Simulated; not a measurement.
# Optical spectrum of Be2C, level by level, part 2 of 2

Aim: to see which settings the spectrum of Be2C depends on, and what each costs. The cell comes from an older database entry, whose edges can differ from later determinations, mostly by under a per cent.

DFT, PBE, plane-wave PAW, default files, scalar-relativistic, independent-particle optical response without local fields.

So far, electronic dielectric constant ε∞, mean over x, y and z (by symmetry where fewer were run): step 2 (spectrum) 7.25.

The database entry behind the starting cell differs from later determinations by our own check (0.1 to 0.3 % short, probably kX units), so it need not match the best structure at ambient conditions.

### 5. Settings drawn wide

A setting or two is moved away from the usual value to see whether the spectrum cares.

This step: DFT, PBE, plane-wave PAW, default files, scalar-relativistic, independent-particle optical response without local fields.

input.yaml

```yaml
crystal:
  lattice:
    - [0.0, 2.165, 2.165]
    - [2.165, 0.0, 2.165]
    - [2.165, 2.165, 0.0]
  atoms:
    - { symbol: C, position: [0.0, 0.0, 0.0] }
    - { symbol: Be, position: [0.75, 0.75, 0.75] }
    - { symbol: Be, position: [0.25, 0.25, 0.25] }
  symmetry: { detect: false }
kpoints:
  mp_grid: { grid: [9, 9, 9] }
scf:
  occupations: { method: fixed }
  mixing: { algorithm: anderson, beta: 0.5, ndim: 16 }
hamiltonian:
  xc: pbe
  pseudopotentials: { kind: paw }
output:
  optics:
    e_range: [0, 20]
    de: 0.05
    sigma: 0.1
    nscf_kmesh: { grid: [12, 12, 12] }
    bands: auto
```

Command:

```console
dft run input.yaml --threads 2 --pin off --max-ram 5120MiB --backend cpu --events-out ev --progress --plain --runs-dir out
```

Numbers of over 12 decimals in the logs are rounded to 6 here.

What it wrote:

```text
Engine: dft, aarch64-unknown-linux-gnu
Pseudopotentials: kind: paw
Pseudopotential: C, paw, valence charge 4, recommended cutoff 420 eV (normal), C.paw
Pseudopotential: Be, paw, valence charge 2, recommended cutoff 420 eV (normal), Be.paw
Functional definition: PBE
  parameter kappa = 0.804
  parameter beta = 0.066725
  exchange = pbe_x(kappa = kappa, mu = beta*pi^2/3)
  correlation = pbe_c(beta = beta)
Crystal: 3 atoms, lattice volume = 20.296 Å³
Basis set: ecut = 420 eV, 411 PW (Γ)
Bands: 8, of which v1, the nominal top of the filled ones, is band 4 counted from 1 (3 counted from 0)
Symmetry: 1 space group operations
k-points: 365 of 729 (time reversal used)
Non-local potential: C, projectors of the file, l = 0: 2, l = 1: 2, l = 2: 1
Non-local potential: Be, projectors of the file, l = 0: 2, l = 1: 2, l = 2: 1
PAW form: soft (Blöchl's): semilocal exchange-correlation on the pseudo side does not see the compensation charge
PAW one-centre angular grid: C, 110 points (default); XC on 64 Gauss nodes
PAW one-centre angular grid: Be, 110 points (default); XC on 64 Gauss nodes
Initial density: superposition of atomic densities (neutral atoms: chi_scale 0, normalization atom), corrected by the library's trained network
Initial wavefunctions: pseudopotential atomic-orbital guess
Functional: x = pbe(κ = 0.804, μ = 0.219515), c = pbe(β = 0.066725)
SCF iter   1: F=—  HF=-437.171919 eV  |F-HF|=—  |Δ(HF+E_count)|=         —  Δρ=6.53e-4  dr2=1.83e-5  ethr=1.77e-3  ⟨swp⟩=4.6  Hψ=19672  notcnv=0  defer=337
preconditioner: auto → none  [insulator: Δε(μ)=1.312 eV  Ē_g=13.900 eV  n_scr=0 (ndim 16)  ℏωp=23.3 eV  f_vac=0.000  ε∞_Penn≈3.8]
SCF iter   2: F=—  HF=-437.172123 eV  |F-HF|=—  |Δ(HF+E_count)|=   2.05e-4  Δρ=3.32e-4  dr2=4.83e-6  ethr=2.28e-7  ⟨swp⟩=2.0  Hψ=7843  notcnv=0  defer=707  κ⁻¹=1.0e0(r=1)
SCF iter   3: F=—  HF=-437.172134 eV  |F-HF|=—  |Δ(HF+E_count)|=   1.05e-5  Δρ=7.29e-5  dr2=9.30e-7  ethr=6.04e-8  ⟨swp⟩=2.0  Hψ=4380  notcnv=0  defer=155  κ⁻¹=2.4e-2(r=2)
SCF iter   4: F=—  HF=-437.172134 eV  |F-HF|=—  |Δ(HF+E_count)|=   7.61e-9  Δρ=3.35e-5  dr2=1.15e-7  ethr=1.16e-8  ⟨swp⟩=2.0  Hψ=3996  notcnv=0  κ⁻¹=2.0e-3(r=3)
SCF iter   5: F=—  HF=-437.172134 eV  |F-HF|=—  |Δ(HF+E_count)|=   3.18e-8  Δρ=6.39e-6  dr2=7.98e-9  ethr=1.44e-9  ⟨swp⟩=2.0  Hψ=4254  notcnv=0  κ⁻¹=2.9e-6(r=4)
SCF iter   6: F=—  HF=-437.172134 eV  |F-HF|=—  |Δ(HF+E_count)|=   2.19e-9  Δρ=2.72e-7  dr2=7.20e-12  ethr=1.00e-12  ⟨swp⟩=3.0  Hψ=14166  notcnv=0  κ⁻¹=2.3e-8(r=5)
SCF iter   7: F=-437.172134 eV  HF=-437.172134 eV  |F-HF|=1.71e-12  |Δ(HF+E_count)|=  1.38e-11  Δρ=1.19e-7  dr2=2.84e-12  ethr=1.00e-12  ⟨swp⟩=2.0  Hψ=5840  notcnv=0
SCF 1 converged in 7 iterations: F = -437.172134 eV  dr2 = 2.84e-12
[...]
NSCF: frozen V_eff on 868 k-points
WARN: the run was ended behind the SCF: a stop after 257 completed k-points of the optical sum inside the mesh's cells. The result of record stands; what else was asked for is given out only as far as it was finished by then, or is formed of that. The run will not end as completed
SCF converged after 7 iterations
Stability not checked: this state was not tested for a lower state beside it, because the mixer in use, unlike msr1, does not test its closes by its own steps (another_mixer; see scf.mixing.algorithm and scf.lower_state_search)
Free energy (F): -437.172134 eV
Harris-Foulkes:  -437.172134 eV  (|F-HF|=1.71e-12)
Internal energy: -437.172134 eV  (E = F + TS)
E sigma→0 (E₀):  -437.172134 eV
Fermi energy:    9.578860 eV
--- Per-component energies (eV) ---
  E_band       = 25.180580
  E_kinetic    = 135.250293
  E_local      = -87.386505  (includes V_loc(G=0)·N_el)
  E_nonlocal   = 35.288422
  E_hartree    = 27.468071
  E_xc         = -89.287622
  E_vxc        = -103.426618  (∫ρ·V_xc dr)
  E_paw        = -218.372414  (= ΣΔE_a)
  E_vpaw       = -9.481147  (= ΣTr[D̂ρ^β])
  E_aug_tail   = 0.000007  (compensation charges beyond the density's cutoff)
  E_ewald      = -240.132385
  E_smearing   = -0.000000  (= −TS)
  E_closure    = 0.000000  (closes the sum)
  Σ components = -437.172134   (vs F -437.172134, Δ=0.00e0)
--- Band table (eV; the first three rows and the last of 365) ---
  k-point 0: bands = ["-5.4483", "9.5789", "9.5789", "9.5789", "13.7141", "13.7141", "13.7141", "16.3198"]
  k-point 1: bands = ["-5.2517", "8.0162", "9.2157", "9.2157", "14.2437", "14.2438", "14.6603", "16.7936"]
  k-point 2: bands = ["-4.6720", "5.4019", "8.5643", "8.5643", "14.9985", "14.9985", "15.5802", "17.9278"]
  k-point 364: bands = ["-2.4832", "1.0785", "6.8360", "7.3879", "14.5101", "15.4265", "17.2035", "19.8985"]
Error: SIGTERM received: cancelled by the caller after 257 completed k-points of the optical sum inside the mesh's cells, in an analysis behind the self-consistent cycle: that cycle's result was reported, and what else the deck asks for behind it is given out only as far as it was finished by then, or is formed of that: a new run makes the rest, from the state that this one saved, where it saved one
```

The job ended after 1.9 min (2 threads of Arm Neoverse V1, shared host; peak memory 1.3 GiB).

The run was cut off at the time limit after its SCF cycle had converged; no result of it is taken.

The program's message: “Error: SIGTERM received: cancelled by the caller after 257 completed k-points of the optical sum inside the mesh's cells, in an analysis behind the self-consistent cycle: that cycle's result was repor …”

### 6. Settings drawn wide

Against the failed run before it, this one has the symmetry setting, the mixing and the functional changed.

A run with unusual but legal settings.

This step: DFT, RPBE, plane-wave PAW, default files, scalar-relativistic, independent-particle optical response without local fields.

Changes to input.yaml since step 5:

```diff
@@ -9,10 +9,8 @@
     - { symbol: Be, position: [0.25, 0.25, 0.25] }
-  symmetry: { detect: false }
 kpoints:
-  mp_grid: { grid: [9, 9, 9] }
+  mp_grid: { grid: [9, 9, 9], shift: [0.5, 0.5, 0.5] }
 scf:
   occupations: { method: fixed }
-  mixing: { algorithm: anderson, beta: 0.5, ndim: 16 }
 hamiltonian:
-  xc: pbe
+  xc: rpbe
   pseudopotentials: { kind: paw }
```

What it wrote:

```text
[...]
Crystal: 3 atoms, lattice volume = 20.296 Å³
Basis set: ecut = 420 eV, 411 PW (Γ)
Bands: 8, of which v1, the nominal top of the filled ones, is band 4 counted from 1 (3 counted from 0)
[...]
k-points: 85 of 729
[...]
SCF 1 converged in 7 iterations: F = -440.217531 eV  dr2 = 2.06e-12
[...]
SCF converged after 7 iterations
Free energy (F): -440.217531 eV
[...]
Fermi energy:    9.582199 eV
[...]
(head of the table of spectra)
# eps_inf(xx yy zz) = 7.224105 7.224105 7.224105
# eps_inf_bands = all
# eps_inf_summed_bands(xx yy zz) = 7.215282 7.215282 7.215282
# eps_inf_completed(xx yy zz) = 7.224105 7.224105 7.224105
# k_sum = mesh_cells
# eps2_relative_error = 0.0010
# eps_inf_relative_error = 0.0037
# f_sum_n_eff(xx yy zz) = 7.428139 7.428139 7.428139 of n_electrons = 8.000000
# f_sum_n_eff_momentum_only(xx yy zz) = 7.899160 7.899160 7.899160
# n_bands = 23
# n_bands_set_by = photon_energy
# valid_up_to_ev = 42.203909
# evaluated_top_ev = 64.750000
# all_electron_strengths = true
# band_completion = completed
# lanczos_steps = 5
# wanted_up_to_ev = 30.307066
# change_inside_cells = 0.0001 (estimated)
```

Run time: 29 s. Hardware: 2 threads; peak memory 0.55 GiB; 38 s of CPU time.

The Im ε has structure finer than the step of the table below, so its rows give means over 1 eV, whole bins alone (the curve runs from 0 to 20 eV). Peaks (eV: height): base run 7.4: 36.6; settings drawn wide 7.4: 37.3.

The runs together. The Im ε by photon energy; means over each step:

```
photon energy (eV)  base run  settings drawn wide
                 3         0                    0
                 4     0.521                0.401
                 5      2.82                 2.72
                 6      5.86                 5.79
                 7      23.1                 23.0
                 8      16.3                 16.5
                 9      8.72                 8.79
                10      5.84                 5.88
                11      4.37                 4.38
                12      2.86                 2.87
                13      2.03                 2.04
                14      1.42                 1.42
                15      1.10                 1.10
                16     0.798                0.803
                17     0.631                0.636
                18     0.491                0.492
                19     0.376                0.381
```

ε∞ goes from 7.25 to 7.22, the least direct gap goes from 4.14 to 4.19 eV, the onset goes from 4.14 to 4.19 eV and the main peak stays at 7.38 eV, at 4.4 times the base run's time.

### 7. The ladder

Missteps, static runs and runs along another axis are left out of this table.

Times are for 2 threads of Arm Neoverse V1, shared host. The series side by side:

```
no.                  run  absorption onset, first axis (α over 10⁴ cm⁻¹, or the direct gap if that lies higher) (eV)  electronic dielectric constant ε∞, mean over x, y and z (by symmetry where fewer were run)  main peak of Im epsilon, first axis (eV)   time  memory (GiB)
  1             spectrum                                                                                       4.135                                                                                       7.245                                     7.383  6.7 s          0.48
  2      functional RPBE                                                                                       4.194                                                                                       7.224                                     7.381  6.2 s          0.46
  3  settings drawn wide                                                                                       4.194                                                                                       7.224                                     7.381   29 s          0.55
```

### 8. What came out

```yaml
electronic_dielectric_constant_eps_infinity_mean_over_x_y_and_z_by_symmetry_where_fewer_were_run_independent_particles: 7.25
absorption_onset_first_axis_alpha_over_1e4_cm_minus1_or_the_direct_gap_if_that_lies_higher: 4.14 eV
main_peak_of_im_epsilon_first_axis: 7.38 eV
```

What this shows: ε∞ changes by under 1 % in “settings drawn wide” and “functional RPBE”. Lines 0.1 eV wide carry a tail of absorption under the direct gap, past the threshold already at 4.08 eV. Excitons and phonon-assisted transitions are missing, and so are local fields; PBE gaps are as a rule too small, which pulls the onset down and ε∞ up. In the base run ε includes the program's bounded estimate of what the bands above those summed add. Besides steps told in other documents, this task had 1 step that ran out of time; those not told in a step above aren't shown.

[Logs are printed without paths, hosts, clocks, repeated set-up lines and the standing remarks that a program may print on its own settings, such as how far it seeks lower states.]

[Hosts, paths, dates, database ids (printed as entryN), source tags and the programs' standing remarks are cut or masked in the printed files.]
